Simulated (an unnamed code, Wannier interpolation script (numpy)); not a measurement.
# CoO: cost and accuracy of the Hall conductivities, part 2 of 2

Cheaper and tighter settings are run for CoO. Which results move, and what do they cost?

unnamed code; PBE, plane waves, spinors with spin–orbit coupling; Wannier interpolation.

So far, total spread (Å²): step 3 (Wannier functions) 11.7; step 6 (overlaps and projections) 12.0.

### 7. Interpolation on dense meshes

Level of this step: Wannier interpolation of PBE plane-wave DFT on spinors with spin-orbit coupling, norm-conserving fully relativistic potentials; rigid bands, intrinsic parts; majority spin along the axis (Wannier interpolation script (numpy)).

The script again builds its own model from the overlaps and sums it.

berry.in

```
seed = w
model = projections
fermi_energy = 14.34462
temperature = 200
threads = 2
electrons = 15
moments = -0.000 -0.000 2.535  0.000 0.000 0.663
meshes = 30 30 30  60 60 60  90 90 90
reduce_mesh = true
outer_window = -6.11 28.38
frozen_window = -6.11 15.74
subspace_iterations = 15
spread_steps = 150
start = atomic
broadening = 0.2
plane = -0.0 -0.5 -0.5  0 1 0  0 0 1
plane_points = 61
node_window = 0.2
node_mesh = 14
tight_binding_limit = true
bands_file = bands.tsv
path = 0 0 0  0 -0 0.5  0.25 0.25 0.25  -0 0.5 0  0 0 0  0.5 0.5 -0.5
check_window = 1.4
```

Command:

```sh
python berry.py berry.in
```

Numbers of over 12 decimals in the logs are rounded to 6 here.

Log:

```text
Wannier interpolation of Berry-phase quantities

 bands 34, functions 20, k-points 216 (6 6 6), neighbours 12
 states in the outer window: 20 to 25; frozen: 16 to 19
 subspace: Omega_I = 11.9829 A^2 after 15 iterations; least singular value of the projections 4.19e-01; spread descent 17 steps; share on the trial orbitals 0.9942
 total spread 13.9987 A^2
   n      centre (A)                     spread (A^2)
   1    0.0000    0.0000    0.0000     1.8285
   2    0.0000    0.0000    0.0000     1.9169
   3    0.0000    0.0000    0.0000     0.4099
   4    0.0000    0.0000    0.0000     0.4565
   5    0.0000    0.0000    0.0000     0.4720
   6    0.0000    0.0000    0.0000     0.5367
[...]
sums are averaged over 16 operations of the point group (8 with time reversal)
 Fermi level of the model for 15 electrons at 200 K: 14.3485 eV (+4 meV from the typed one)

 bands on the path within 1.4 eV of the Fermi level: miss against the run's own, r.m.s. 7.2 meV, largest 60 meV (698 levels)
 model ready after 9 s

 anomalous Hall conductivity at the Fermi level (S/cm)
   mesh            T = 0: yz          zx          xy    |  T: yz          zx          xy       seconds   points summed
   30   30   30          0.0         0.0      -895.7  |         0.0         0.0      -832.2       9.6     27000
   60   60   60          0.0         0.0      -902.6  |         0.0         0.0      -832.7       7.7     22032
   90   90   90          0.0         0.0      -901.6  |         0.0         0.0      -832.0      21.5     62208
 mesh 30 30 30: spin Hall z:xy x:yz y:zx    -421.8      29.9      26.1; orbital    -854.9    -858.5    -978.8; Nernst   0.000   0.000   2.350
 mesh 60 60 60: spin Hall z:xy x:yz y:zx    -421.9      29.9      26.1; orbital    -855.0    -858.4    -979.0; Nernst   0.000   0.000   2.345
 mesh 90 90 90: spin Hall z:xy x:yz y:zx    -421.6      29.9      26.2; orbital    -854.9    -858.2    -978.9; Nernst   0.000   0.000   2.337
 without the off-diagonal position elements, mesh 60 60 60, at T:         0.0         0.0      -836.6
 largest part removed by the averaging on the shifted mesh 30 30 30 (noise of model and mesh): ahc 1, shc 0, ohc 7

 at the Fermi level, T = 200 K: states below 15.000, density of states 3.390 /eV a cell
 anomalous Nernst conductivity yz zx xy (A/(m K)):     0.000     0.000     2.337
 plasma energies xx yy zz (eV):    2.211    2.211    2.404
 spin moment of the model (muB):    0.000    0.000    2.989
 orbital moment about the atoms (muB):   0.0000   0.0000   0.2136
 spin Hall conductivity ((hbar/e) S/cm); rows current, columns field
   x         0.0        0.0        0.0
             0.0        0.0       29.9
             0.0      -26.2        0.0
   y         0.0        0.0      -29.9
             0.0        0.0        0.0
            26.2        0.0        0.0
   z         0.0     -421.6        0.0
           421.6        0.0        0.0
             0.0        0.0        0.0
 orbital (atom-centred) Hall conductivity ((hbar/e) S/cm); rows current, columns field
   x         0.0        0.0        0.0
             0.0        0.0     -858.2
             0.0      978.9        0.0
   y         0.0        0.0      858.2
             0.0        0.0        0.0
          -978.9        0.0        0.0
   z         0.0     -854.9        0.0
           854.9        0.0        0.0
             0.0        0.0        0.0
[...]
curvature map on 61 x 61 points: largest |Omega| x y z (A^2)      111.5      111.5      111.5

 touching points of neighbouring bands within 0.2 eV: 27 found (5 s; the search isn't exhaustive)
    k (fractional)              lower band  E-EF (eV)  Chern number
  -0.0012   0.0012   0.2061       15      -0.184 line or unresolved
  -0.2030   0.2030   0.0048       15      -0.198 line or unresolved
   0.2030  -0.2030   0.0048       15      -0.198 line or unresolved
   0.1164   0.1164   0.3836       15       0.105 line or unresolved
  -0.3836  -0.3836  -0.1164       15       0.105 line or unresolved
  -0.1164  -0.1164  -0.3836       15       0.105 line or unresolved
  -0.0038   0.0038  -0.2042       15      -0.192 line or unresolved
   0.3836   0.3836   0.1164       15       0.105 line or unresolved
  -0.1334   0.1334   0.2364       15      -0.102 line or unresolved
   0.1334  -0.1334   0.2364       15      -0.102 line or unresolved
   0.2062  -0.2062   0.0008       15      -0.183 line or unresolved
  -0.2062   0.2062   0.0008       15      -0.183 line or unresolved
  -0.2128   0.2128  -0.2595       15      -0.034 line or unresolved
   0.2128  -0.2128  -0.2595       15      -0.034 line or unresolved
  -0.1529   0.1529  -0.2539       15      -0.048 line or unresolved
   0.1529  -0.1529  -0.2539       15      -0.048 line or unresolved
  -0.2580   0.2580   0.1604       15      -0.037 line or unresolved
   0.2580  -0.2580   0.1604       15      -0.037 line or unresolved
   0.2623  -0.2623  -0.1742       15      -0.027 line or unresolved
  -0.2623   0.2623  -0.1742       15      -0.027 line or unresolved
   0.0244   0.0243  -0.0244       17       0.052 line or unresolved
   0.1518  -0.1518   0.2532       15      -0.050 line or unresolved
  -0.1518   0.1518   0.2532       15      -0.050 line or unresolved
  -0.1952   0.1952   0.2632       15      -0.027 line or unresolved
   0.1952  -0.1952   0.2632       15      -0.027 line or unresolved
  -0.1570   0.1570  -0.2563       15      -0.041 line or unresolved
   0.1570  -0.1570  -0.2563       15      -0.041 line or unresolved

 done after 60 s
```

Run time: 61 s. Hardware: 2 threads of Arm Neoverse V2, shared host; peak memory 0.31 GiB; 1.8 min of CPU time.

The model follows the run's bands within 1.4 eV of the Fermi energy to 7.2 meV r.m.s. and 60 meV at worst, inside the 50 and 400 meV that were set as limits.

On the meshes from coarse to fine the Hall conductivity along the spin axis at 200 K reads -832, -833 and -832 S/cm. The last step changes it by under 1 %, so at the Fermi energy the sum has settled for this model.

On the meshes from coarse to fine the spin Hall component z:xy at 200 K reads -422, -422 and -422 (hbar/e) S/cm. The last step changes it by under 1 %, so at the Fermi energy the sum has settled for this model.

### 8. Self-consistent run, the unnamed code

The chain is run anew with the cutoff, the self-consistent mesh and the Wannier mesh raised together, so their effects aren't told apart.

Starting order: parallel moments, majority spin along (0.00, 0.00, 1.00).

input.yaml

```yaml
crystal:
  lattice:
    - [-1.508, 1.508, 2.1072475377]
    - [1.508, -1.508, 2.1072475377]
    - [1.508, 1.508, -2.1072475377]
  atoms:
    - { symbol: Co, position: [0.0, 0.0, 0.0], spin: 3.0, spin_axis: [0.0, 0.0, 1.0] }
    - { symbol: O, position: [0.5, 0.5, 0.0] }
kpoints:
  mp_grid: { grid: [12, 12, 12] }
  band_path:
    path:
      - [0.0, 0.0, 0.0]
      - [0.0, 0.0, 0.5]
      - [0.25, 0.25, 0.25]
      - [0.0, 0.5, 0.0]
      - [0.0, 0.0, 0.0]
      - [0.5, 0.5, -0.5]
    npoints: 15
scf:
  occupations: { method: fermi_dirac, width: 0.05 }
  n_extra_bands: 7
  max_iter: 120
hamiltonian:
  xc: pbe
  pseudopotentials: { kind: nc_fr }
magnetization:
  noncollinear: true
  spin_orbit: true
basis:
  ecutwfc: 1310.0
output:
  write_bands: true
  eigenvalues: true
checkpoint:
  write: ck
```

Command:

```sh
dft run input.yaml --threads 2 --pin off --max-ram 5120MiB --backend cpu --events-out ev --progress --plain --runs-dir out
```

Log:

```text
[...]
Crystal: 2 atoms, lattice volume = 19.168 Å³
Basis set: ecut = 1310 eV, 2085 PW (Γ)
Bands: 30, of which v1, the nominal top of the filled ones, is band 23 counted from 1 (22 counted from 0)
Symmetry: 8 space group operations + 8 with time reversal
[...]
k-points: 163 of 1728 (time reversal used)
Projection manifold: j_resolved (fully-relativistic pseudo-atomic orbitals)
[...]
k-point 0: bands = [... 19 lower, 11.7186, 11.7489, 13.1929, 13.2552, 13.2595, 14.3535, 14.4014, 15.3333, ... 3 higher]
  k-point 1: bands = [... 19 lower, 11.6870, 11.9168, 13.1427, 13.4967, 13.5190, 14.3984, 14.7912, 15.9987, ... 3 higher]
  k-point 2: bands = [... 19 lower, 12.1046, 12.3205, 12.9284, 13.9679, 13.9792, 14.4845, 15.1284, 17.5164, ... 3 higher]
  k-point 162: bands = [... 19 lower, 12.0472, 12.0552, 12.1626, 14.4598, 14.5379, 14.9030, 15.3086, 20.2323, ... 3 higher]
[key lines of the parts left out:]
SCF converged after 15 iterations
Magnetization: |M| = 2.9695 μB,  M = (+0.0000, +0.0000, +2.9695) μB
Free energy (F): -4612.673980 eV
Fermi energy:    14.346481 eV
```

The job ended after 74 s (2 threads; peak memory 0.82 GiB).

Read from the output:

| Property | Result |
| --- | --- |
| Fermi energy | 14.35 eV |
| magnetization | 2.969 μB |

The run ends ferromagnetic, in the typed pattern.

Against the run before, the free energy moves by -64 meV an atom.

### 9. Overlaps and projections

The Wannier step is made anew for this run.

Trial orbitals: Co 4s, Co 3d, O 2s and O 2p (20 spinor functions). The windows are counted from the Fermi energy of the run before: outer to 14.1 eV above it, frozen to 1.1 eV.

input.yaml, the sections that differ from step 8:

```yaml
kpoints:
  mp_grid: { grid: [12, 12, 12] }
checkpoint:
  read: ck
  post_process_only: true
output:
  wannier:
    kmesh: [8, 8, 8]
    projections:
      - { species: Co, l: s, shell: 4 }
      - { species: Co, l: d, shell: 3 }
      - { species: O, l: s, shell: 2 }
      - { species: O, l: p, shell: 2 }
    seedname: w
    disentanglement:
      window: [-6.11, 28.48]
      frozen_window: [-6.11, 15.49]
      conv_tol: 1.0e-07
      mix: 1.0
    minimise: true
    conv_tol: 1.0e-05
    max_iter: 1500
    write_tb: true
    ahc: { kmesh: [24, 24, 24], sigma_tolerance_s_per_cm: 25.0 }
# crystal, scf, hamiltonian, magnetization, basis: as in step 8
```

Log:

```text
[...]
Crystal: 2 atoms, lattice volume = 19.168 Å³
Basis set: ecut = 1310 eV, 2085 PW (Γ)
Bands: 30, of which v1, the nominal top of the filled ones, is band 23 counted from 1 (22 counted from 0)
Symmetry: 8 space group operations + 8 with time reversal
[...]
k-points: 163 of 1728 (time reversal used)
Projection manifold: j_resolved (fully-relativistic pseudo-atomic orbitals)
[...]
k-point 0: bands = [... 19 lower, 11.7186, 11.7489, 13.1929, 13.2552, 13.2595, 14.3535, 14.4014, 15.3333, ... 3 higher]
  k-point 1: bands = [... 19 lower, 11.6870, 11.9168, 13.1427, 13.4967, 13.5190, 14.3984, 14.7912, 15.9987, ... 3 higher]
  k-point 2: bands = [... 19 lower, 12.1046, 12.3205, 12.9284, 13.9679, 13.9792, 14.4845, 15.1284, 17.5164, ... 3 higher]
  k-point 162: bands = [... 19 lower, 12.0472, 12.0552, 12.1626, 14.4598, 14.5379, 14.9030, 15.3086, 20.2323, ... 3 higher]
[...]
[key lines of the parts left out:]
Magnetization: |M| = 2.9695 μB,  M = (+0.0000, +0.0000, +2.9695) μB
Free energy (F): -4612.673980 eV
Fermi energy:    14.346481 eV
```

It took 2.1 min on 2 threads; peak memory 2 GiB.

Numbers from this step:

| Item | Value |
| --- | --- |
| gauge-invariant spread | 10.97 Å² |
| total spread | 12.29 Å² |
| line searches of the spread | 36 |
| subspace iterations | 29 |
| mean miss of frozen states between mesh points | 3.31e-4 eV |

The run warns that some states missed the solver's threshold; the test on the path below shows whether that reached the model.

### 10. Interpolation on dense meshes

The script again builds its own model from the overlaps and sums it.

berry.in

```
seed = w
model = projections
fermi_energy = 14.34648
temperature = 200
threads = 2
electrons = 15
moments = 0.000 0.000 2.538  -0.000 -0.000 0.664
meshes = 24 24 24  56 56 56  88 88 88
reduce_mesh = true
outer_window = -6.11 27.56
frozen_window = -6.11 15.74
subspace_iterations = 15
spread_steps = 150
start = atomic
broadening = 0.05
plane = -0.0 -0.5 -0.5  0 1 0  0 0 1
plane_points = 61
node_window = 0.2
node_mesh = 14
tight_binding_limit = true
bands_file = bands.tsv
path = 0 0 0  0 -0 0.5  0.25 0.25 0.25  -0 0.5 0  0 0 0  0.5 0.5 -0.5
check_window = 1.4
```

Command:

```sh
python berry.py berry.in
```

Log:

```text
Wannier interpolation of Berry-phase quantities

 bands 34, functions 20, k-points 512 (8 8 8), neighbours 12
 states in the outer window: 20 to 25; frozen: 16 to 19
 subspace: Omega_I = 12.5214 A^2 after 15 iterations; least singular value of the projections 4.18e-01; spread descent 20 steps; share on the trial orbitals 0.9953
 total spread 14.5660 A^2
   n      centre (A)                     spread (A^2)
   1    0.0000    0.0000    0.0000     1.9817
   2    0.0000    0.0000    0.0000     2.1809
   3    0.0000    0.0000    0.0000     0.4146
   4    0.0000    0.0000    0.0000     0.4603
   5    0.0000    0.0000    0.0000     0.4768
   6    0.0000    0.0000    0.0000     0.5448
[...]
sums are averaged over 16 operations of the point group (8 with time reversal)
 Fermi level of the model for 15 electrons at 200 K: 14.3499 eV (+3 meV from the typed one)

 bands on the path within 1.4 eV of the Fermi level: miss against the run's own, r.m.s. 3.1 meV, largest 22 meV (696 levels)
 model ready after 16 s

 anomalous Hall conductivity at the Fermi level (S/cm)
   mesh            T = 0: yz          zx          xy    |  T: yz          zx          xy       seconds   points summed
   24   24   24          0.0         0.0      -875.8  |         0.0         0.0      -818.1       5.0     13824
   56   56   56          0.0         0.0      -885.5  |         0.0         0.0      -820.3       7.1     20480
   88   88   88          0.0         0.0      -882.2  |         0.0         0.0      -819.5      23.1     64512
 mesh 24 24 24: spin Hall z:xy x:yz y:zx    -415.0      30.2      26.7; orbital    -892.5    -876.1    -971.8; Nernst   0.000   0.000   2.474
 mesh 56 56 56: spin Hall z:xy x:yz y:zx    -415.8      30.0      26.6; orbital    -891.5    -875.8    -971.8; Nernst   0.000   0.000   2.455
 mesh 88 88 88: spin Hall z:xy x:yz y:zx    -415.5      30.1      26.6; orbital    -891.8    -875.6    -971.7; Nernst   0.000   0.000   2.480
 without the off-diagonal position elements, mesh 56 56 56, at T:         0.0         0.0      -824.3
 largest part removed by the averaging on the shifted mesh 24 24 24 (noise of model and mesh): ahc 3, shc 1, ohc 23

 at the Fermi level, T = 200 K: states below 15.000, density of states 3.380 /eV a cell
 anomalous Nernst conductivity yz zx xy (A/(m K)):     0.000     0.000     2.480
 plasma energies xx yy zz (eV):    2.223    2.223    2.393
 spin moment of the model (muB):    0.000    0.000    2.991
 orbital moment about the atoms (muB):   0.0000   0.0000   0.2132
 spin Hall conductivity ((hbar/e) S/cm); rows current, columns field
   x         0.0        0.0        0.0
             0.0        0.0       30.1
             0.0      -26.6        0.0
   y         0.0        0.0      -30.1
             0.0        0.0        0.0
            26.6        0.0        0.0
   z         0.0     -415.5        0.0
           415.5        0.0        0.0
             0.0        0.0        0.0
 orbital (atom-centred) Hall conductivity ((hbar/e) S/cm); rows current, columns field
   x         0.0        0.0        0.0
             0.0        0.0     -875.6
             0.0      971.7        0.0
   y         0.0        0.0      875.6
             0.0        0.0        0.0
          -971.7        0.0        0.0
   z         0.0     -891.8        0.0
           891.8        0.0        0.0
             0.0        0.0        0.0
[...]
curvature map on 61 x 61 points: largest |Omega| x y z (A^2)      104.5      104.5       98.4

 touching points of neighbouring bands within 0.2 eV: 26 found (10 s; the search isn't exhaustive)
    k (fractional)              lower band  E-EF (eV)  Chern number
   0.0020  -0.0020   0.2167       15      -0.142 line or unresolved
   0.0079  -0.0079   0.2077       15      -0.181 line or unresolved
   0.1171   0.1171   0.3829       15       0.105 line or unresolved
  -0.1171  -0.1171  -0.3829       15       0.105 line or unresolved
  -0.3829  -0.3829  -0.1171       15       0.105 line or unresolved
   0.0056  -0.0056  -0.2124       15      -0.160 line or unresolved
   0.3829   0.3829   0.1171       15       0.105 line or unresolved
   0.2172  -0.2172   0.0006       15      -0.140 line or unresolved
  -0.2172   0.2172   0.0006       15      -0.140 line or unresolved
   0.2209  -0.2209  -0.2568       15      -0.038 line or unresolved
  -0.2209   0.2209  -0.2568       15      -0.038 line or unresolved
   0.1402  -0.1402  -0.2459       15      -0.074 line or unresolved
  -0.1402   0.1402  -0.2459       15      -0.074 line or unresolved
   0.1292  -0.1292   0.2345       15      -0.112 line or unresolved
  -0.1292   0.1292   0.2345       15      -0.112 line or unresolved
  -0.2605   0.2605   0.1643       15      -0.033 line or unresolved
   0.2605  -0.2605   0.1643       15      -0.033 line or unresolved
  -0.2634   0.2634  -0.1765       15      -0.027 line or unresolved
   0.2634  -0.2634  -0.1765       15      -0.027 line or unresolved
  -0.1555   0.1555   0.2567       15      -0.043 line or unresolved
   0.1555  -0.1555   0.2567       15      -0.043 line or unresolved
   0.0241   0.0240  -0.0241       17       0.054 line or unresolved
   0.2336  -0.2336   0.2496       15      -0.042 line or unresolved
  -0.2336   0.2336   0.2496       15      -0.042 line or unresolved
   0.1462  -0.1462  -0.2509       15      -0.059 line or unresolved
  -0.1462   0.1462  -0.2509       15      -0.059 line or unresolved

 done after 70 s
```

It took 71 s on 2 threads; peak memory 0.58 GiB; 1.9 min of CPU time.

The model follows the run's bands within 1.4 eV of the Fermi energy to 3.1 meV r.m.s. and 22 meV at worst, inside the 50 and 400 meV that were set as limits.

On the meshes from coarse to fine the Hall conductivity along the spin axis at 200 K reads -818, -820 and -820 S/cm. The last step changes it by under 1 %, so at the Fermi energy the sum has settled for this model.

On the meshes from coarse to fine the spin Hall component z:xy at 200 K reads -415, -416 and -416 (hbar/e) S/cm. The last step changes it by under 1 %, so at the Fermi energy the sum has settled for this model.

### 11. Side by side

| run | Hall conductivity along the spin axis (S/cm) | Nernst conductivity along the spin axis (A/(m K)) | spin Hall conductivity ((hbar/e) S/cm) | miss along the path near the Fermi energy, r.m.s. (eV) | core-minutes |
| --- | --- | --- | --- | --- | --- |
| 910 eV, SCF 8×8×8, Wannier 5×5×5 | -868 | 1.85 | -440 | 0.0141 | 3.7 |
| 1040 eV, SCF 10×10×10, Wannier 6×6×6 | -832 | 2.34 | -422 | 0.00724 | 5.2 |
| 1310 eV, SCF 12×12×12, Wannier 8×8×8 | -820 | 2.48 | -416 | 0.00311 | 9.1 |

The runs together. Table of anomalous Hall conductivity by shift of the Fermi energy, zero at the neutral filling:

| shift of the Fermi energy (eV) | 910 eV, SCF 8×8×8, Wannier 5×5×5 (S/cm) | 1040 eV, SCF 10×10×10, Wannier 6×6×6 (S/cm) | 1310 eV, SCF 12×12×12, Wannier 8×8×8 (S/cm) |
| --- | --- | --- | --- |
| -1.50 | 10.2 | -16.2 | -4.3 |
| -1.40 | -0.3 | -12.6 | 5.2 |
| -1.30 | -13.6 | -30.8 | -8.1 |
| -1.20 | -6.9 | -18.3 | -18.7 |
| -1.10 | 57 | 44.6 | 31.9 |
| -1.00 | 43.9 | 68.6 | 42.3 |
| -0.90 | -6.2 | 5.9 | 1.5 |
| -0.80 | -35.1 | -41.3 | -18.3 |
| -0.65 | -8.9 | -3.7 | -1.8 |
| -0.55 | 9.7 | 6.6 | 11.8 |
| -0.45 | 38.4 | 41 | 36.2 |
| -0.35 | 131 | 166 | 140 |
| -0.25 | 46 | 132 | 110 |
| -0.15 | -196 | -157 | -167 |
| -0.05 | -569 | -517 | -502 |
| 0.00 | -868 | -832 | -820 |
| 0.05 | -870 | -896 | -906 |
| 0.15 | -400 | -369 | -378 |
| 0.25 | 7.6 | 4.3 | 4.7 |
| 0.35 | 32 | 21.9 | 22.5 |
| 0.45 | 40.5 | 26.4 | 26.7 |
| 0.55 | 46.6 | 30.9 | 31.5 |
| 0.65 | 57.9 | 35.9 | 40 |
| 0.80 | 77.2 | 53.7 | 56.7 |
| 0.90 | 91 | 62.8 | 72 |
| 1.00 | 110 | 84.1 | 106 |
| 1.10 | 144 | 147 | 180 |
| 1.20 | 140 | 62.8 | 137 |
| 1.30 | 75.7 | 49.6 | 96.1 |
| 1.40 | 75.9 | 106 | 87 |
| 1.50 | 65.2 | 66.8 | 21.4 |

### 12. What came out

| Property | Result |
| --- | --- |
| Hall conductivity along the spin axis, 910 eV, SCF 8×8×8, Wannier 5×5×5 | -868 S/cm |
| Hall conductivity along the spin axis, 1040 eV, SCF 10×10×10, Wannier 6×6×6 | -832 S/cm |
| Hall conductivity along the spin axis, 1310 eV, SCF 12×12×12, Wannier 8×8×8 | -820 S/cm |

What this shows: From the first to the last of the runs compared the Hall conductivity along the spin axis goes from -868 to -820 S/cm, at 2.4 times the cost; the last two runs agree within 2 %. The spin Hall value goes -440 → -422 → -416. The net moment goes 2.95 → 2.97 → 2.97 μB, and the miss along the path 14 → 7.2 → 3.1 meV. Only the intrinsic part is computed; wherever there are carriers, scattering adds side-jump and skew parts of either sign. The typed magnetic state was kept; it was not shown to be the lowest, and a real sample may order otherwise. Without a Hubbard U, semilocal functionals describe the d shells of such compounds poorly.

[Logs and program files are shortened in this print: banners, set-up blocks, solver, clock and traceback lines can be left out without a mark of their own.]

[Logs are printed without paths, hosts, clocks, repeated set-up lines and the standing remarks that a program may print on its own settings, such as how far it seeks lower states.]

[Hosts, paths, dates, database ids (printed as entryN), source tags and the programs' standing remarks are cut or masked in the printed files.]

[Where a cell is said to come from a database of computed structures, the database is the Materials Project.]

[Lattice constants of own cells that a recipe calls measured were typed without a cited source.]
